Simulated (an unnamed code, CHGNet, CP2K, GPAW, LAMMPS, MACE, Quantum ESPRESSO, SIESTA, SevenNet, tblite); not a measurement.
## Amorphous 59Ga2O3-41P2O5 (mol %) (64 atoms) in CP2K

Aim: run amorphous 59Ga2O3-41P2O5 (mol %) (64 atoms) in CP2K and see how near its forces come to a plane-wave reference.

Method: the method is named at each step, in CP2K 2026.2.

### 1. Starting point

The cell holds 64 atoms: 13 Ga, 9 P and 42 O. Cell: a = 9.037 Å, b = 9.037 Å, c = 9.037 Å, α = 90.0°, β = 90.0°, γ = 90.0°. 64 atoms (13 Fe, 9 P, 42 O) placed at random at 3.33 g/cm³, melted at 5000 K for 10 ps at fixed volume with the Morse and Coulomb pair potential with partial charges (Pedone, Malavasi, Menziani, Cormack and Segre, J. Phys. Chem. B 110, 11780 (2006)). Quenched from 5000 K to 300 K at 100 K/ps and fixed volume, held 10 ps at zero pressure, then minimised at fixed cell. Then Fe was replaced by Ga and the cell scaled by 1.005 (the potential has no terms for the new elements, so the cell is a start for a DFT relaxation).

The yardstick, on the same geometry:

```
method                                           : Kohn-Sham DFT, PBE, SSSP efficiency 1.3.0 pseudopotentials, plane waves (Quantum ESPRESSO 7.5); sssp-pbe-1.3.0-efficiency, cutoffs 60/480 Ry, Γ point
r.m.s. force component                           : 1.059 eV/Å
longest force                                    : 3.454 eV/Å
pressure                                         : -0.4717 GPa
gap (highest filled to lowest empty level) : 1.376 eV
time                                             : 4.8 min on 2 MPI ranks of Arm Neoverse V2, shared host
CPU time                                         : 9.7 min
```

### 2. PBE, DZVP-MOLOPT-SR, 600/50 Ry, OT CG

Method: Kohn-Sham DFT, PBE, GTH-PBE pseudopotentials, Gaussian and plane waves, DZVP-MOLOPT-SR-GTH, orbital transformation.

input.inp reads:

```
&GLOBAL
  PROJECT cell
  RUN_TYPE ENERGY_FORCE
  PRINT_LEVEL LOW
&END GLOBAL
&FORCE_EVAL
  METHOD QS
  STRESS_TENSOR ANALYTICAL
  &DFT
    BASIS_SET_FILE_NAME BASIS_MOLOPT
    POTENTIAL_FILE_NAME GTH_POTENTIALS
    &MGRID
      CUTOFF 600
      REL_CUTOFF 50
      NGRIDS 5
    &END MGRID
    &QS
      EPS_DEFAULT 1.0E-12
    &END QS
    &SCF
      SCF_GUESS ATOMIC
      EPS_SCF 1.0E-06
      MAX_SCF 30
      &OT
        MINIMIZER CG
        PRECONDITIONER FULL_ALL
        ENERGY_GAP 0.001
      &END OT
      &OUTER_SCF
        EPS_SCF 1.0E-06
        MAX_SCF 8
      &END OUTER_SCF
      &PRINT
        &RESTART OFF
        &END RESTART
      &END PRINT
    &END SCF
    &XC
      &XC_FUNCTIONAL PBE
      &END XC_FUNCTIONAL
    &END XC
    &PRINT
      &MULLIKEN ON
      &END MULLIKEN
      &LOWDIN ON
      &END LOWDIN
      &MO_CUBES
        NHOMO 1
        NLUMO 4
        WRITE_CUBE F
      &END MO_CUBES
    &END PRINT
  &END DFT
  &SUBSYS
    &CELL
      A 9.03743 0.00000 0.00000
      B 0.00000 9.03743 0.00000
      C 0.00000 0.00000 9.03743
    &END CELL
    &TOPOLOGY
      COORD_FILE_NAME structure.xyz
      COORD_FILE_FORMAT XYZ
    &END TOPOLOGY
    &KIND Ga
      BASIS_SET DZVP-MOLOPT-SR-GTH-q13
      POTENTIAL GTH-PBE-q13
    &END KIND
    &KIND P
      BASIS_SET DZVP-MOLOPT-SR-GTH-q5
      POTENTIAL GTH-PBE-q5
    &END KIND
    &KIND O
      BASIS_SET DZVP-MOLOPT-SR-GTH-q6
      POTENTIAL GTH-PBE-q6
    &END KIND
  &END SUBSYS
  &PRINT
    &FORCES ON
    &END FORCES
    &STRESS_TENSOR ON
    &END STRESS_TENSOR
  &END PRINT
&END FORCE_EVAL
```

structure.xyz reads:

```xyz
64

Ga 1.44554 6.65209 6.27758
Ga 2.95723 0.27673 2.17621
Ga 0.61590 1.54540 4.64940
Ga 5.10832 6.04767 5.34916
Ga 5.02987 1.89578 7.52140
Ga 0.38418 4.19481 8.62695
Ga 4.42906 7.38250 8.08407
Ga 8.28497 8.81402 2.33979
Ga 1.66433 3.87679 3.08294
Ga 2.16971 0.79349 7.70956
Ga 4.84424 2.63965 3.91420
Ga 3.86043 8.92898 5.14935
Ga 6.10515 4.69820 8.73549
P 7.65154 3.14864 2.11376
P 5.46295 7.03871 2.14314
P 7.59126 8.31923 5.57754
P 1.61878 7.04721 0.11758
P 1.62240 6.76560 3.32677
P 3.30589 3.06062 0.90410
P 7.92944 0.71161 8.34860
P 2.71096 3.74791 6.11500
P 7.39443 3.93300 6.07116
O 1.88783 3.54999 0.60307
O 6.31283 3.21389 2.82628
O 7.65217 3.76174 0.69145
O 2.06876 5.76651 2.27409
O 4.49712 3.56102 0.10800
O 3.47778 3.32180 2.41390
O 4.82662 6.43555 3.39265
O 8.17228 0.22006 4.51474
O 7.97119 1.66334 2.00242
O 4.07272 0.12490 7.58340
O 6.29177 3.43386 7.03546
O 1.46768 7.89700 7.84169
O 2.96925 6.40284 8.82044
O 7.68308 0.08884 6.92846
O 5.90171 5.93669 1.17613
O 8.84394 3.81389 2.80260
O 5.62553 6.07930 7.46817
O 6.56922 1.33700 8.61104
O 1.79086 8.15429 1.13483
O 8.34715 4.53561 7.09547
O 3.97050 4.25699 5.42869
O 0.14550 1.60197 8.15962
O 3.51538 7.10993 6.05670
O 2.53762 7.92339 3.67335
O 1.45765 1.45774 2.93057
O 6.62426 7.90802 2.56555
O 1.87563 0.54577 5.76895
O 6.13027 7.92131 5.42951
O 4.53851 7.92357 1.28368
O 8.22768 8.65894 0.31007
O 8.15773 2.78967 5.41143
O 4.96191 1.64707 5.60158
O 2.97765 2.62989 7.13342
O 6.72349 4.88690 5.11799
[... 4 atom lines left out ...]
O 4.24958 0.87274 3.38470
O 8.62704 7.22262 5.80745
O 1.93808 4.77583 6.91553
O 3.20648 1.55417 0.63370
```

Launch:

```sh
OMP_NUM_THREADS=1 mpirun -np 4 cp2k.psmp -i input.inp > output.txt
```

Numbers of over 12 decimals in the logs are rounded to 6 here.

What it wrote:

```text
CP2K| version string:                                       CP2K version 2026.2
 CP2K| Input file name                                                 input.inp
 GLOBAL| Basis set file name                                        BASIS_MOLOPT
 GLOBAL| Potential file name                                      GTH_POTENTIALS
 GLOBAL| Run type                                                   ENERGY_FORCE
 GLOBAL| Total number of message passing processes                             4
 GLOBAL| Number of threads for this process                                    1
 TOTAL NUMBERS AND MAXIMUM NUMBERS
  Total number of            - Atomic kinds:                                   3
                             - Atoms:                                         64
                             - Shell sets:                                    64
                             - Shells:                                       346
                             - Primitive Cartesian functions:                324
                             - Cartesian basis functions:                   1104
                             - Spherical basis functions:                    988
  Maximum angular momentum of- Orbital basis functions:                        3
                             - Local part of the GTH pseudopotential:          2
                             - Non-local part of the GTH pseudopotential:      4
 SCF PARAMETERS         Density guess:                                    ATOMIC
                        max_scf:                                              30
                        eps_scf:                                        1.00E-06
                        Outer loop SCF in use
                        eps_scf                                         1.00E-06
                        max_scf                                                8
 Extrapolation method: initial_guess
 Number of electrons:                                                        466
[... lines left out ...]
  Step     Update method      Convergence         Total energy    Change
[... lines left out ...]
  Hartree energy:                                             832.446241
  Exchange-correlation energy:                               -298.633106
  Total energy:                                             -1703.491768
  outer SCF iter =    1 RMS gradient =   0.67E-04 energy =      -1703.4917682047
  ----------------------------------- OT ---------------------------------------
  Minimizer      : CG                  : conjugate gradient
  Preconditioner : FULL_ALL            : diagonalization, state selective
  Precond_solver : DEFAULT
  Line search    : 2PNT                : 2 energies, one gradient
  stepsize       :    0.15000000                  energy_gap     :    0.00100000
  eps_taylor     :   0.10000E-15                  max_taylor     :             4
  ----------------------------------- OT ---------------------------------------
  Step     Update method      Convergence         Total energy    Change
[...]
- OT LS       0.82E-01                    -1703.4921633230
     4 OT CG       0.82E-01     0.00000269     -1703.4921633478 -6.05E-07
     - OT LS       0.12E+00                    -1703.4921634367
     5 OT CG       0.12E+00     0.00000082     -1703.4921634455 -9.77E-08
  *** SCF run converged in     5 steps ***
  Electronic density on regular grids:       -465.9999999999        0.0000000001
  Core density on regular grids:              465.9999999997       -0.0000000003
  Total charge density on r-space grids:       -0.0000000002
  Total charge density g-space grids:          -0.0000000002
  Overlap energy of the core charge distribution:               2.09108e-06
  Self energy of the core charge distribution:              -3156.529371
  Core Hamiltonian energy:                                    919.240775
  Hartree energy:                                             832.433476
  Exchange-correlation energy:                               -298.637045
  Total energy:                                             -1703.492163
  outer SCF iter =    2 RMS gradient =   0.82E-06 energy =      -1703.4921634455
  outer SCF loop converged in   2 iterations or   68 steps
 !-----------------------------------------------------------------------------!
                     Mulliken Population Analysis
 #  Atom  Element  Kind  Atomic population                           Net charge
       1     Ga       1         12.115844                              0.884156
       2     Ga       1         12.190014                              0.809986
       3     Ga       1         12.180124                              0.819876
[...]
# Total charge                            466.000000                  0.000000
 !-----------------------------------------------------------------------------!
 LOWDIN POPULATION ANALYSIS
 #  Atom  Element  Kind  Atomic population                           Net charge
[...]
63     O        3          6.280727                             -0.280727
      64     O        3          6.247815                             -0.247815
 # Total charge                            466.000000                  0.000000
  Eigenvalues of the occupied subspace spin            1
      -0.68412199     -0.67357780     -0.66310828     -0.65578017
      -0.64977632     -0.64142068     -0.63656285     -0.61646566
      -0.60108764     -0.59974266     -0.59104956     -0.58686280
[...]
0.12622706      0.13025265      0.13466469      0.14496233
       0.14627543
 Fermi Energy [eV] :    3.980357
  Using OT eigensolver for additional unoccupied orbitals spin            1
  Lowest Eigenvalues of the unoccupied subspace spin            1
 OT| Eigensolver reached convergence in 167 iterations
       0.19312520      0.24243011      0.25730525      0.25861334
 HOMO - LUMO gap [eV] :    1.274847
 ENERGY| Total FORCE_EVAL ( QS ) energy [hartree]          -1703.492163
 FORCES| Atomic forces [hartree/bohr]
 FORCES|   Atom     x               y               z               |f|
 FORCES|      1  1.49959232E-03  1.09966326E-02 -2.14442095E-02   2.41459898E-02
 FORCES|      2 -4.96621306E-03 -6.79674857E-03  1.33529532E-02   1.57848162E-02
 FORCES|      3  1.52585389E-02 -1.26961807E-02  9.16764826E-03   2.18646241E-02
[...]
FORCES|     63 -2.15690317E-02  3.23359002E-02  1.81567840E-02   4.29010766E-02
 FORCES|     64  5.48125691E-04 -3.97609531E-02 -8.35971235E-03   4.06339590E-02
 FORCES| Sum     2.20040161E-03  3.14024370E-04 -1.23754959E-03
 FORCES| Total atomic force                                       2.54399441E-03
 STRESS| Analytical stress tensor [bar]
 STRESS|                        x                   y                   z
 STRESS|      x       -1.63457032223E+04   6.75205622032E+03   1.13227319196E+04
 STRESS|      y        6.75205622032E+03   9.06877140936E+03   1.25787740513E+04
 STRESS|      z        1.13227319196E+04   1.25787740513E+04   2.43475919304E+04
 STRESS| 1/3 Trace                                             5.69022003918E+03
```

Banners, paths, timers and routine set-up lines are dropped from the logs unmarked, and long logs keep their key lines alone; longer cuts are marked.

Numbers from this run, and their distance from the reference:

```yaml
r_m_s_force_component: 1.038 eV/Å
r_m_s_difference_of_force_components: 97.64 meV/Å
longest_difference_of_force_vectors: 309.7 meV/Å
force_difference_over_r_m_s_force: 9.219 %
slope_of_forces_against_the_reference_s: 0.9759
correlation_of_force_components: 0.9959
spacing_of_highest_filled_and_lowest_empty_level: 1.275 eV
gap_difference: -0.1008 eV
pressure: 0.569 GPa
pressure_difference: 1.041 GPa
```

Length of the force difference by element (eV/Å):

```
element  atoms  mean  most
     Ga     13  0.18  0.31
      O     42  0.15  0.31
      P      9  0.17  0.27
```

A closer look about O32, picked at random: 13 atoms, nearest first, numbered in the order of the input, with positions taken from that point.

```
atom      x      y      z  distance (Å)  bonds  Mulliken charge (e)     Fx     Fy  Fz (eV/Å)
 O32   0.00   0.00   0.00          0.00      4                -0.55  -0.29   1.25       0.05
 Ga7   0.36  -1.78   0.50          1.88      5                 0.86  -0.46  -0.53       0.70
 Ga5   0.96   1.77  -0.06          2.01      6                 0.85   1.14  -0.43      -1.22
Ga10  -1.90   0.67   0.13          2.02      6                 0.86  -0.82  -0.42      -1.38
Ga12  -0.21  -0.23  -2.43          2.45      7                 0.92  -0.88   1.20      -0.14
 O45  -0.56  -2.05  -1.53          2.62      4                -0.58   1.02   0.48      -0.39
 O54   0.89   1.52  -1.98          2.65      3                -0.52  -0.13  -0.47      -0.18
 O64  -0.87   1.43   2.09          2.67      3                -0.47   0.03  -2.04      -0.43
 O55  -1.10   2.50  -0.45          2.77      3                -0.46   0.53  -1.01       1.08
 O49  -2.20   0.42  -1.81          2.88      3                -0.58   0.34  -0.22       0.67
 O34  -2.61  -1.27   0.26          2.91      3                -0.43  -1.16   1.04      -2.38
 O40   2.50   1.21   1.03          2.96      2                -0.40  -1.36   0.99       0.41
 O51   0.47  -1.24   2.74          3.04      3                -0.50  -1.48   1.13      -0.80
```

Forces lie 9.2 % from the reference's; the SCF took 68 steps.

### 3. PBE, SZV-MOLOPT-SR, 600/50 Ry, OT CG

Method: Kohn-Sham DFT, PBE, GTH-PBE pseudopotentials, Gaussian and plane waves, SZV-MOLOPT-SR-GTH, orbital transformation.

input.inp, as its differences from that of step 2:

```diff
@@ -59,8 +59,31 @@
     &END CELL
-    &TOPOLOGY
-      COORD_FILE_NAME structure.xyz
-      COORD_FILE_FORMAT XYZ
-    &END TOPOLOGY
+    &COORD
+      Ga 1.44554 6.65209 6.27758
+      Ga 2.95723 0.27673 2.17621
+      Ga 0.61590 1.54540 4.64940
+      Ga 5.10832 6.04767 5.34916
+      Ga 5.02987 1.89578 7.52140
+      Ga 0.38418 4.19481 8.62695
+      Ga 4.42906 7.38250 8.08407
+      Ga 8.28497 8.81402 2.33979
+      Ga 1.66433 3.87679 3.08294
+      Ga 2.16971 0.79349 7.70956
+      Ga 4.84424 2.63965 3.91420
+      Ga 3.86043 8.92898 5.14935
+      Ga 6.10515 4.69820 8.73549
+      P 7.65154 3.14864 2.11376
+      P 5.46295 7.03871 2.14314
+      P 7.59126 8.31923 5.57754
+      P 1.61878 7.04721 0.11758
+      P 1.62240 6.76560 3.32677
+      P 3.30589 3.06062 0.90410
+      P 7.92944 0.71161 8.34860
+[... 40 atom lines left out ...]
+      O 4.24958 0.87274 3.38470
+      O 8.62704 7.22262 5.80745
+      O 1.93808 4.77583 6.91553
+      O 3.20648 1.55417 0.63370
+    &END COORD
     &KIND Ga
-      BASIS_SET DZVP-MOLOPT-SR-GTH-q13
+      BASIS_SET SZV-MOLOPT-SR-GTH-q13
       POTENTIAL GTH-PBE-q13
@@ -68,3 +91,3 @@
     &KIND P
-      BASIS_SET DZVP-MOLOPT-SR-GTH-q5
+      BASIS_SET SZV-MOLOPT-SR-GTH-q5
       POTENTIAL GTH-PBE-q5
@@ -72,3 +95,3 @@
     &KIND O
-      BASIS_SET DZVP-MOLOPT-SR-GTH-q6
+      BASIS_SET SZV-MOLOPT-SR-GTH-q6
       POTENTIAL GTH-PBE-q6
```

Launch:

```sh
OMP_NUM_THREADS=2 cp2k.psmp -i input.inp > output.txt
```

What it wrote:

```text
CP2K| version string:                                       CP2K version 2026.2
 CP2K| Input file name                                                 input.inp
 GLOBAL| Basis set file name                                        BASIS_MOLOPT
 GLOBAL| Potential file name                                      GTH_POTENTIALS
[... lines left out ...]
  Total energy:                                             -1698.376273
[... lines left out ...]
  Step     Update method      Convergence         Total energy    Change
[... lines left out ...]
  *** SCF run converged in     7 steps ***
[... lines left out ...]
  Total energy:                                             -1698.379182
[... lines left out ...]
  outer SCF loop converged in   2 iterations or   72 steps
[... lines left out ...]
 Fermi Energy [eV] :    5.655720
[... lines left out ...]
 OT| Eigensolver reached convergence in 71 iterations
[... lines left out ...]
 ENERGY| Total FORCE_EVAL ( QS ) energy [hartree]          -1698.379182
[... lines left out ...]
 FORCES|      1 -8.83754678E-03  3.83332573E-03 -2.27744946E-02   2.47280049E-02
 FORCES|      2 -1.14712304E-02 -1.93371849E-02 -3.96054666E-03   2.28298440E-02
 FORCES|      3 -3.86706969E-04 -1.12933801E-03  1.98318963E-02   1.98677894E-02
[...]
FORCES|     63 -1.02524597E-01  1.38099631E-01  1.01778232E-01   1.99853971E-01
 FORCES|     64 -1.30621593E-02 -1.77054303E-01 -3.37151451E-02   1.80708487E-01
 FORCES| Sum     2.45051234E-03 -7.17827165E-04 -1.65465666E-04
 FORCES| Total atomic force                                       2.55884065E-03
 STRESS| Analytical stress tensor [bar]
 STRESS|                        x                   y                   z
 STRESS|      x        3.14272964079E+05   9.30127380194E+03   3.60514903660E+03
 STRESS|      y        9.30127380194E+03   3.21739442242E+05   3.82164471938E+03
 STRESS|      z        3.60514903660E+03   3.82164471938E+03   3.43499383317E+05
 STRESS| 1/3 Trace                                             3.26503929879E+05
```

Compared with the plane-wave run:

```
r.m.s. force component                           : 3.97 eV/Å
r.m.s. difference of force components            : 3113 meV/Å
longest difference of force vectors              : 8141 meV/Å
force difference over r.m.s. force               : 293.9 %
slope of forces against the reference's          : 3.205
correlation of force components                  : 0.8551
gap (highest filled to lowest empty level) : 0.6329 eV
gap difference                                   : -0.7427 eV
pressure                                         : 32.65 GPa
pressure difference                              : 33.12 GPa
```

This is a coarse setting, run to see what it loses.

Against the first run (9.2 %), the force difference from the reference is 294 %, with 321 basis functions against 988: the smaller basis costs accuracy.

The difference per atom is largest on O (6.0 eV/Å on average, against 1.5 on P).

[end of part 1 of 3]

[Also dropped from logs without a mark: logging warnings of Python, and SIESTA's first energy breakdown and zero terms.]

[Logs are printed without paths, hosts, clocks, repeated set-up lines and the standing remarks that a program may print on its own settings, such as how far it seeks lower states.]

[Hosts, paths, dates, database ids (printed as entryN), source tags and the programs' standing remarks are cut or masked in the printed files.]
